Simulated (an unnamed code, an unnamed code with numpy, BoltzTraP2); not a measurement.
# AlP: band edges, effective masses and transport

How do electrons and holes move in AlP? Find the band edges, their curvature and the transport coefficients against doping.

Method: DFT LDA, scalar-relativistic, plane waves, PAW, in the unnamed code.

Most raw output is cut from this account.

The database entry behind the starting cell differs from later determinations by our own check (0.1 to 0.3 % short, probably kX units), so it need not match the best structure at ambient conditions.

### 1. Starting point

It takes space group F-43m (No. 216, cubic). Conventional cell: a = 5.451 Å, b = 5.451 Å, c = 5.451 Å, α = 90.00°, β = 90.00°, γ = 90.00°. Nearest to Al lie 4 P at 2.36 Å. P has 4 Al at 2.36 Å nearest. Farther neighbours are not listed.

### 2. A first look on a coarse mesh

A coarse mesh with broad smearing shows cheaply whether there is a gap and how far the cell is from rest. The later settings follow from it.

The input, input.yaml:

```yaml
crystal:
  lattice:
    - [0.0, 2.7255, 2.7255]
    - [2.7255, 0.0, 2.7255]
    - [2.7255, 2.7255, 0.0]
  atoms:
    - { symbol: Al, position: [0.0, 0.0, 0.0] }
    - { symbol: P, position: [0.75, 0.75, 0.75] }
kpoints:
  mp_grid: { grid: [6, 6, 6] }
hamiltonian:
  xc: lda
scf:
  occupations: { method: gaussian, width: 0.05 }
output:
  forces: true
  stress: true
  eigenvalues: true
```

Command:

```bash
> dft run input.yaml --threads 2 --pin off --max-ram 5120MiB --backend cpu --events-out ev --progress --plain --runs-dir out
```

It took 1.1 s on 2 threads of Arm Neoverse V1, shared host; peak memory 0.25 GiB.

Numbers from this step:

```yaml
free_energy: -1240.0318 eV
pressure: -0.7946 GPa
energy_per_atom: -620.0159 eV
volume_per_atom: 20.25 Å³
vbm_k: 0, 0, 0
cbm_k: 0, -0.5, -0.5
gap_on_the_ground_state_mesh: 1.433 eV
direct_gap_on_the_ground_state_mesh: 3.146 eV
```

The cell starts near rest (-0.8 GPa), and the mesh shows a gap of 1.43 eV.

### 3. Run at the given cell

The cell keeps its given size, so that the results do not carry the functional's error in volume. Symmetry or small forces leave the ions in place.

input.yaml, the sections that differ from step 2:

```yaml
kpoints:
  mp_grid: { grid: [8, 8, 8] }
scf:
  occupations: { method: gaussian, width: 0.02 }
output:
  forces: true
  stress: true
  eigenvalues: true
  populations: true
  write_density: true
  write_potential: true
  elf: true
  volumetric_format: npy
# crystal, hamiltonian: as in step 2
```

Elapsed: 0.97 s, on 2 threads; peak memory 0.27 GiB; 1.8 s of CPU time.

This step gave:

```
free energy                         : -1240.0404 eV
pressure                            : -0.8308 GPa
energy per atom                     : -620.0202 eV
gap on the ground-state mesh        : 1.437 eV
direct gap on the ground-state mesh : 3.148 eV
```

Valence density in the ac plane of a cell with a along [110], b along [-110] and c along [001] of the cube at fractional y = 0.000, with atoms of Al and P within 0.2 Å of it. It is the smooth field of the valence electrons, not physical close to the nuclei.

Values in e/Å³, 8 rows by 16 columns, each cell a mean:
```
0.10 0.13 0.12 0.09 0.08 0.11 0.14 0.11 0.10 0.13 0.12 0.09 0.08 0.11 0.14 0.11
0.15 0.11 0.06 0.03 0.03 0.04 0.09 0.14 0.15 0.11 0.06 0.03 0.03 0.04 0.09 0.14
0.06 0.05 0.04 0.03 0.03 0.03 0.05 0.06 0.06 0.05 0.04 0.03 0.03 0.03 0.05 0.06
0.03 0.04 0.06 0.10 0.11 0.08 0.04 0.03 0.03 0.04 0.06 0.10 0.11 0.08 0.04 0.03
0.04 0.08 0.23 0.43 0.47 0.30 0.12 0.04 0.04 0.08 0.23 0.43 0.47 0.30 0.12 0.04
0.10 0.22 0.53 0.45 0.35 0.59 0.31 0.12 0.10 0.22 0.53 0.45 0.35 0.59 0.31 0.12
0.19 0.35 0.66 0.61 0.51 0.72 0.45 0.22 0.19 0.35 0.66 0.61 0.51 0.72 0.45 0.22
0.09 0.23 0.35 0.38 0.38 0.37 0.29 0.12 0.09 0.23 0.35 0.38 0.38 0.37 0.29 0.12
```
Columns run along a (7.7 Å), rows up along c (5.5 Å), edges of the conventional cell, whose origin can differ from the input's. Atoms in or near the plane, at fractional coordinates: Al at (0.50, 0.00), Al at (0.00, 0.00), P at (0.75, 0.25), P at (0.25, 0.25).

ELF in the ac plane of a cell with a along [110], b along [-110] and c along [001] of the cube at fractional y = 0.000, with atoms of Al and P within 0.2 Å of it. It is the smooth field of the valence electrons, not physical close to the nuclei.

Ten even steps from '_' (0.02) to '@' (0.93), each cell a mean:
```
____::====--====--..______::====--====--..__
....::..........::........::..........::....
----::..________..::------::..________..::--
::::..__________....::::::..__________....::
....________________......________________..
____________________________________________
______..::----..____________..::----..______
____..--**##**++::________..--**##**++::____
__..--**##%%%%##++::____..--**##%%%%##++::__
__::++##**++++##**==..__::++##**++++##**==..
::==####--__..**%%**--::==####--__..**%%**--
--##@@@@==__..##@@%%++--##@@@@==__..##@@%%++
--##@@@@%%++**@@@@@@++--##@@@@%%++**@@@@@@++
__==@@@@@@%%%%@@@@##..__==@@@@@@%%%%@@@@##..
....**%%######%%##--__....**%%######%%##--__
```
Columns run along a (7.7 Å), rows up along c (5.5 Å), edges of the conventional cell, whose origin can differ from the input's. Atoms in or near the plane, at fractional coordinates: Al at (0.50, 0.00), Al at (0.00, 0.00), P at (0.75, 0.25), P at (0.25, 0.25).

Electrostatic potential energy in the ac plane of a cell with a along [110], b along [-110] and c along [001] of the cube at fractional y = 0.000, with atoms of Al and P within 0.2 Å of it. With pseudopotentials it is smooth inside the atoms' cores, unlike the true potential.

Ten even steps from '_' (-58 eV) to '@' (10 eV), each cell a mean:
```
%%####%%@@@@@@@@%%**##%%####%%@@@@@@@@%%**##
****%%@@@@@@@@@@%%##******%%@@@@@@@@@@%%##**
%%%%@@@@@@@@@@@@@@%%%%%%%%@@@@@@@@@@@@@@%%%%
@@@@@@@@@@@@@@@@@@@@@@@@@@@@@@@@@@@@@@@@@@@@
@@@@@@@@@@@@@@@@@@@@@@@@@@@@@@@@@@@@@@@@@@@@
@@@@@@@@@@@@@@@@@@@@@@@@@@@@@@@@@@@@@@@@@@@@
@@@@@@@@@@@@@@@@@@@@@@@@@@@@@@@@@@@@@@@@@@@@
@@@@@@@@@@@@@@@@@@@@@@@@@@@@@@@@@@@@@@@@@@@@
@@@@@@@@%%##%%%%@@@@@@@@@@@@@@%%##%%%%@@@@@@
@@@@@@%%==::--**@@@@@@@@@@@@%%==::--**@@@@@@
@@@@@@**..____--%%@@@@@@@@@@**..____--%%@@@@
@@@@%%**..____--%%@@@@@@@@%%**..____--%%@@@@
####%%##==::--**%%%%######%%##==::--**%%%%##
##**##%%%%####%%%%######**##%%%%####%%%%####
%%####%%@@@@@@@@%%**%%%%####%%@@@@@@@@%%**%%
```
Columns run along a (7.7 Å; values clipped at the 3rd and 97th percentile), rows up along c (5.5 Å), edges of the conventional cell, whose origin can differ from the input's. Atoms in or near the plane, at fractional coordinates: Al at (0.50, 0.00), Al at (0.00, 0.00), P at (0.75, 0.25), P at (0.25, 0.25).

### 4. Bands over the whole zone

A mesh of 20×20×20 points at fixed density shows where the extrema lie and feeds the interpolation.

input.yaml, the sections that differ from step 3:

```yaml
kpoints:
  mp_grid: { grid: [8, 8, 8] }
  band_path:
    path:
      - [[0.0, 0.0, 0.0], [-0.5, -0.5, 0.0], [-0.375, -0.375, 0.25]]
      - [[-0.375, 0.0, 0.375], [0.0, 0.0, 0.0], [0.0, 0.0, 0.5], [-0.5, -0.25, 0.25], [-0.5, -0.5, 0.0]]
    npoints: 8
scf:
  occupations: { method: gaussian, width: 0.01 }
  n_extra_bands: 8
output:
  eigenvalues: true
  boltztrap: { nscf_kmesh: [20, 20, 20] }
checkpoint:
  read: start.run
  write: ck
  compress: false
  write_wavefunctions: false
  write_every: 100000
# crystal, hamiltonian: as in step 3
```

It took 5 s on 2 threads; peak memory 0.29 GiB; 9.8 s of CPU time.

Electronic bands along the path, in eV, zero at the Fermi level of the run; v1 is the highest filled band, c1 the lowest empty one:

| point | v3 | v2 | v1 | c1 | c2 | c3 | c4 |
| --- | --- | --- | --- | --- | --- | --- | --- |
| Γ | -0.72 | -0.72 | -0.72 | 2.43 | 3.76 | 3.76 | 3.76 |
| halfway | -3.65 | -2.02 | -2.02 | 2.02 | 3.25 | 6.28 | 6.28 |
| X | -6.09 | -2.84 | -2.84 | 0.72 | 1.61 | 10.20 | 10.20 |
| halfway | -6.00 | -3.44 | -2.75 | 1.10 | 2.36 | 9.14 | 9.47 |
| U | -5.80 | -4.20 | -2.47 | 1.58 | 4.29 | 7.66 | 7.91 |
| jump to K | -5.80 | -4.20 | -2.47 | 1.58 | 4.29 | 7.66 | 7.91 |
| halfway | -4.19 | -2.70 | -1.14 | 3.48 | 4.42 | 4.70 | 5.36 |
| Γ | -0.72 | -0.72 | -0.72 | 2.43 | 3.76 | 3.76 | 3.76 |
| halfway | -3.94 | -1.17 | -1.17 | 2.48 | 4.35 | 4.35 | 6.09 |
| L | -6.32 | -1.49 | -1.49 | 1.96 | 4.01 | 4.01 | 7.37 |
| halfway | -5.95 | -3.36 | -2.22 | 3.13 | 3.70 | 6.09 | 6.88 |
| W | -5.69 | -3.95 | -3.58 | 3.50 | 5.14 | 5.29 | 5.55 |
| halfway | -5.92 | -3.41 | -3.26 | 1.82 | 2.75 | 7.82 | 8.20 |
| X | -6.09 | -2.84 | -2.84 | 0.72 | 1.61 | 10.20 | 10.20 |

On this path the gap is indirect, 1.44 eV, with the valence top at Γ and the conduction bottom at X. The least direct gap is 3.15 eV.

### 5. Effective masses

Central differences along 13 directions give the curvature at each extremum. Two step lengths are used, which the caption names.

input.yaml, the sections that differ from step 4:

```yaml
kpoints:
  mp_grid: { grid: [8, 8, 8] }
output:
  eigenvalues: true
  eigenstates:
    kpoints:
      - [0.0, -0.5, -0.5]
      - [0.0, -0.496529786, -0.496529786]
      - [0.003470214, -0.5, -0.496529786]
      - [0.003470214, -0.496529786, -0.5]
      - [0.002453812, -0.497546188, -0.495092376]
      - [-0.002453812, -0.497546188, -0.5]
      - [0.002453812, -0.495092376, -0.497546188]
      - [-0.002453812, -0.5, -0.497546188]
      [... 98 more points cut here ...]
# crystal, hamiltonian, scf, checkpoint: as in step 4
```

Wall time 2.5 s (2 threads); peak memory 0.26 GiB.

This step gave:

| Property | Result |
| --- | --- |
| gap | 1.438 eV |
| least direct gap at the extrema | 3.148 eV |

Principal masses from central differences at 0.008 and 0.03 1/Å; none where several bands meet, where no mass tensor could be fitted or where the gap at the point is too small for a parabola. Band extrema:

| band | point | k1 | k2 | k3 | valleys in the zone | degeneracy | E - E_VBM (eV) | direct gap there (eV) | m1 (m_e) | m2 (m_e) | m3 (m_e) | DOS mass of one valley (m_e) | conductivity mass (m_e) | non-parabolicity (1/eV) |
| --- | --- | --- | --- | --- | --- | --- | --- | --- | --- | --- | --- | --- | --- | --- |
| conduction | X | 0 | -0.5 | -0.5 | 3 | 1 | 1.438 | 3.562 | 0.243 | 0.243 | 0.78 | 0.358 | 0.315 | - |
| valence | Γ | 0 | 0 | 0 | 1 | 3 | 0 | 3.148 | - | - | - | - | - | - |

Cartesian directions of the cell. Directional masses, by row:

| band | point | branch from the edge | offset from the edge (eV) | m along 100 (m_e) | m along 010 (m_e) | m along 001 (m_e) | m along 110 (m_e) | m along 101 (m_e) | m along 011 (m_e) | m along 111 (m_e) |
| --- | --- | --- | --- | --- | --- | --- | --- | --- | --- | --- |
| conduction | X | 1 | 0 | 0.781 | 0.243 | 0.243 | 0.37 | 0.37 | 0.243 | 0.315 |
| valence | Γ | 1 | 0 | 0.506 | 0.506 | 0.506 | 6.05 | 6.05 | 6.05 | 1.38 |
| valence | Γ | 2 | 0 | 0.506 | 0.506 | 0.506 | 0.518 | 0.518 | 0.518 | 1.38 |
| valence | Γ | 3 | 0 | 0.186 | 0.186 | 0.186 | 0.141 | 0.141 | 0.141 | 0.131 |

Band alignment, in eV, zero at the valence-band maximum:

|  | energy (eV) |
| --- | --- |
| conduction X | 1.44 |
| valence Γ | 0.00 |
| valence Γ | 0.00 |
| valence Γ | 0.00 |

The refined gap is 1.438 eV, within a few meV of the value on the ground-state mesh. The valence top is threefold here, which spin–orbit coupling would split.

### 6. Transport from the interpolated bands

The bands are interpolated by star functions and summed on a fine mesh. With rigid bands and one relaxation time τ, the Seebeck coefficient is free of τ and the conductivities scale with it.

This step: DFT LDA, scalar-relativistic, plane waves, PAW (unnamed code with numpy post-processing).

This step gave:

* hole density-of-states mass at 300 K: 2.33 m_e, all valleys
* electron density-of-states mass at 300 K: 0.768 m_e, all valleys; rough where light
* gap used: 1.438 eV

Rigid bands, constant relaxation time; rows that the mesh does not resolve are left out; x, y and z agree. Transport, by row, the first 40 of 48 rows:

| T (K) | doping (cm^-3, + holes) | mu - E_VBM (eV) | S x (uV/K) | sigma/tau x (1/(Ω m s)) | kappa_e/tau x (W/(m K s)) | S² sigma/tau x (W/(m K² s)) | R_H, B along z (cm³/C) | Lorenz number (1e-8 V²/K²) | conductivity mass (m_e) | minority/majority carriers | mean S with tau ~ 1/DOS (uV/K) |
| --- | --- | --- | --- | --- | --- | --- | --- | --- | --- | --- | --- |
| 300 | -1.00e21 | 1.844 | -28.2 | 6.46e19 | 4.70e14 | 5.15e10 | -0.00463 | 2.42 | 0.436 | 9.40e-33 | -11.5 |
| 300 | -3.00e20 | 1.636 | -53 | 2.21e19 | 1.55e14 | 6.21e10 | -0.0182 | 2.34 | 0.382 | 9.90e-29 | -27.4 |
| 300 | -1.00e20 | 1.532 | -98.3 | 8.01e18 | 5.17e13 | 7.75e10 | -0.0565 | 2.15 | 0.352 | 1.60e-26 | -63.4 |
| 300 | -3.00e19 | 1.468 | -175.5 | 2.51e18 | 1.48e13 | 7.72e10 | -0.19 | 1.96 | 0.337 | 6.50e-25 | -132 |
| 300 | -1.00e19 | 1.429 | -261.3 | 8.47e17 | 4.76e12 | 5.78e10 | -0.569 | 1.87 | 0.333 | 8.70e-24 | -214.5 |
| 300 | -3.00e18 | 1.394 | -361.9 | 2.55e17 | 1.40e12 | 3.34e10 | -1.9 | 1.83 | 0.331 | 1.10e-22 | -313.6 |
| 300 | -1.00e18 | 1.365 | -455.6 | 8.52e16 | 4.66e11 | 1.77e10 | -5.69 | 1.82 | 0.331 | 1.00e-21 | -406.9 |
| 300 | -1.00e17 | 1.305 | -653.7 | 8.52e15 | 4.65e10 | 3.64e9 | -56.9 | 1.82 | 0.331 | 1.10e-19 | -604.7 |
| 300 | 1.00e17 | 0.1756 | 803.2 | 5.29e15 | 2.57e10 | 3.41e9 | 55.2 | 1.62 | 0.533 | 1.10e-19 | 766.6 |
| 300 | 1.00e18 | 0.1159 | 604.8 | 5.29e16 | 2.57e11 | 1.93e10 | 5.51 | 1.62 | 0.533 | 1.10e-21 | 568.3 |
| 300 | 3.00e18 | 0.0874 | 510.2 | 1.59e17 | 7.72e11 | 4.13e10 | 1.84 | 1.62 | 0.533 | 1.20e-22 | 473.9 |
| 300 | 1.00e19 | 0.0556 | 406.7 | 5.28e17 | 2.58e12 | 8.74e10 | 0.549 | 1.63 | 0.533 | 1.00e-23 | 371.2 |
| 300 | 3.00e19 | 0.0254 | 312.7 | 1.58e18 | 7.84e12 | 1.55e11 | 0.182 | 1.65 | 0.534 | 1.10e-24 | 279.2 |
| 300 | 1.00e20 | -0.0119 | 211.6 | 5.24e18 | 2.72e13 | 2.34e11 | 0.0532 | 1.73 | 0.538 | 7.60e-26 | 182.4 |
| 300 | 3.00e20 | -0.0583 | 127 | 1.51e19 | 8.87e13 | 2.44e11 | 0.0169 | 1.95 | 0.558 | 4.20e-27 | 100.3 |
| 300 | 1.00e21 | -0.1491 | 64.1 | 4.60e19 | 3.14e14 | 1.89e11 | 0.0047 | 2.27 | 0.612 | 3.80e-29 | 42.2 |
| 600 | -1.00e21 | 1.836 | -56.6 | 6.42e19 | 9.16e14 | 2.06e11 | -0.00459 | 2.38 | 0.439 | 9.80e-17 | -24.7 |
| 600 | -3.00e20 | 1.623 | -101.9 | 2.16e19 | 2.84e14 | 2.24e11 | -0.0178 | 2.19 | 0.391 | 2.00e-14 | -59.4 |
| 600 | -1.00e20 | 1.508 | -168.9 | 7.68e18 | 9.26e13 | 2.19e11 | -0.0556 | 2.01 | 0.367 | 5.60e-13 | -120.2 |
| 600 | -3.00e19 | 1.422 | -260.7 | 2.37e18 | 2.71e13 | 1.61e11 | -0.187 | 1.91 | 0.357 | 9.80e-12 | -208.4 |
| 600 | -1.00e19 | 1.358 | -351.7 | 7.96e17 | 8.94e12 | 9.85e10 | -0.563 | 1.87 | 0.354 | 1.00e-10 | -298.1 |
| 600 | -3.00e18 | 1.294 | -454.2 | 2.40e17 | 2.67e12 | 4.94e10 | -1.88 | 1.86 | 0.353 | 1.20e-9 | -400.1 |
| 600 | -1.00e18 | 1.236 | -548.4 | 8.00e16 | 8.90e11 | 2.41e10 | -5.63 | 1.85 | 0.352 | 1.10e-8 | -494.3 |
| 600 | -1.00e17 | 1.117 | -746.7 | 8.00e15 | 8.90e10 | 4.46e9 | -56.3 | 1.85 | 0.352 | 1.10e-6 | -692.5 |
| 600 | 1.00e17 | 0.4067 | 883.9 | 4.92e15 | 5.07e10 | 3.84e9 | 50.7 | 1.72 | 0.573 | 1.10e-6 | 846.6 |
| 600 | 1.00e18 | 0.2876 | 685.5 | 4.92e16 | 5.07e11 | 2.31e10 | 5.07 | 1.72 | 0.573 | 1.10e-8 | 648.2 |
| 600 | 3.00e18 | 0.2306 | 590.9 | 1.47e17 | 1.52e12 | 5.15e10 | 1.69 | 1.72 | 0.573 | 1.20e-9 | 553.6 |
| 600 | 1.00e19 | 0.1679 | 487.3 | 4.91e17 | 5.08e12 | 1.17e11 | 0.506 | 1.72 | 0.574 | 1.10e-10 | 450.1 |
| 600 | 3.00e19 | 0.1097 | 393.1 | 1.47e18 | 1.53e13 | 2.27e11 | 0.168 | 1.73 | 0.575 | 1.20e-11 | 356.1 |
| 600 | 1.00e20 | 0.0427 | 291.2 | 4.87e18 | 5.17e13 | 4.12e11 | 0.05 | 1.77 | 0.579 | 9.50e-13 | 254.6 |
| 600 | 3.00e20 | -0.0276 | 201.9 | 1.43e19 | 1.60e14 | 5.84e11 | 0.0163 | 1.86 | 0.591 | 8.10e-14 | 166.2 |
| 600 | 1.00e21 | -0.1358 | 117.4 | 4.53e19 | 5.59e14 | 6.24e11 | 0.00465 | 2.06 | 0.623 | 3.00e-15 | 85.5 |
| 900 | -1.00e21 | 1.823 | -84.2 | 6.37e19 | 1.33e15 | 4.51e11 | -0.00451 | 2.33 | 0.443 | 3.00e-11 | -40.2 |
| 900 | -3.00e20 | 1.6 | -143.7 | 2.10e19 | 4.03e14 | 4.34e11 | -0.0173 | 2.13 | 0.402 | 1.80e-9 | -90.6 |
| 900 | -1.00e20 | 1.468 | -220.1 | 7.35e18 | 1.32e14 | 3.56e11 | -0.0541 | 2 | 0.383 | 2.90e-8 | -163.3 |
| 900 | -3.00e19 | 1.356 | -316.6 | 2.25e18 | 3.92e13 | 2.25e11 | -0.182 | 1.94 | 0.376 | 4.10e-7 | -258 |
| 900 | -1.00e19 | 1.266 | -409.1 | 7.54e17 | 1.30e13 | 1.26e11 | -0.549 | 1.92 | 0.374 | 3.90e-6 | -349.9 |
| 900 | -3.00e18 | 1.17 | -512 | 2.27e17 | 3.92e12 | 5.95e10 | -1.83 | 1.92 | 0.373 | 4.50e-5 | -452.7 |
| 900 | -1.00e18 | 1.085 | -605.9 | 7.57e16 | 1.37e12 | 2.78e10 | -5.49 | 2.01 | 0.372 | 4.10e-4 | -546.9 |
| 900 | -1.00e17 | 0.9088 | -755.7 | 8.05e15 | 7.91e11 | 4.60e9 | -49.9 | 10.9 | - | 0.038 | -733.1 |

Mean of the diagonal. Table of Seebeck coefficient by p-type doping:

| p-type doping (cm^-3) | 300 K (μV/K) | 600 K (μV/K) | 900 K (μV/K) |
| --- | --- | --- | --- |
| 1.0e17 | 803 | 884 | 816 |
| 1.0e18 | 605 | 686 | 736 |
| 3.0e18 | 510 | 591 | 642 |
| 1.0e19 | 407 | 487 | 539 |
| 3.0e19 | 313 | 393 | 445 |
| 1.0e20 | 212 | 291 | 342 |
| 3.0e20 | 127 | 202 | 251 |
| 1.0e21 | 64.1 | 117 | 159 |

Density of states against energy, zero at the valence-band maximum; read off at these points:

| energy (eV) | density of states (states/eV/cell) |
| --- | --- |
| -1.4 | 1.56 |
| -1.2 | 1.53 |
| -1.0 | 1.5 |
| -0.8 | 1.55 |
| -0.6 | 0.943 |
| -0.4 | 0.666 |
| -0.2 | 0.462 |
| 0.0 | 0.023 |
| 0.2 | 0 |
| 0.4 | 0 |
| 0.6 | 0 |
| 0.8 | 0 |
| 1.0 | 0 |
| 1.2 | 0 |
| 1.4 | 0 |
| 1.6 | 0.091 |
| 1.8 | 0.149 |
| 2.0 | 0.217 |
| 2.2 | 0.332 |
| 2.4 | 0.497 |
| 2.6 | 0.623 |
| 2.8 | 0.770 |

Settings: bands on 20×20×20 points, 1607 star functions (5 a point), sums on 120×120×120; no shift of the gap.

The thermal density-of-states mass of electrons, 0.77 mₑ, agrees with 0.74 mₑ from the curvature and the valley count.

(Continued in part 2 of 2.)

[Launcher and loader lines and one remark on files are left out of these logs.]

[Logs are printed without paths, hosts, clocks, repeated set-up lines and the standing remarks that a program may print on its own settings, such as how far it seeks lower states.]

[Hosts, paths, dates, database ids (printed as entryN), source tags and the programs' standing remarks are cut or masked in the printed files.]
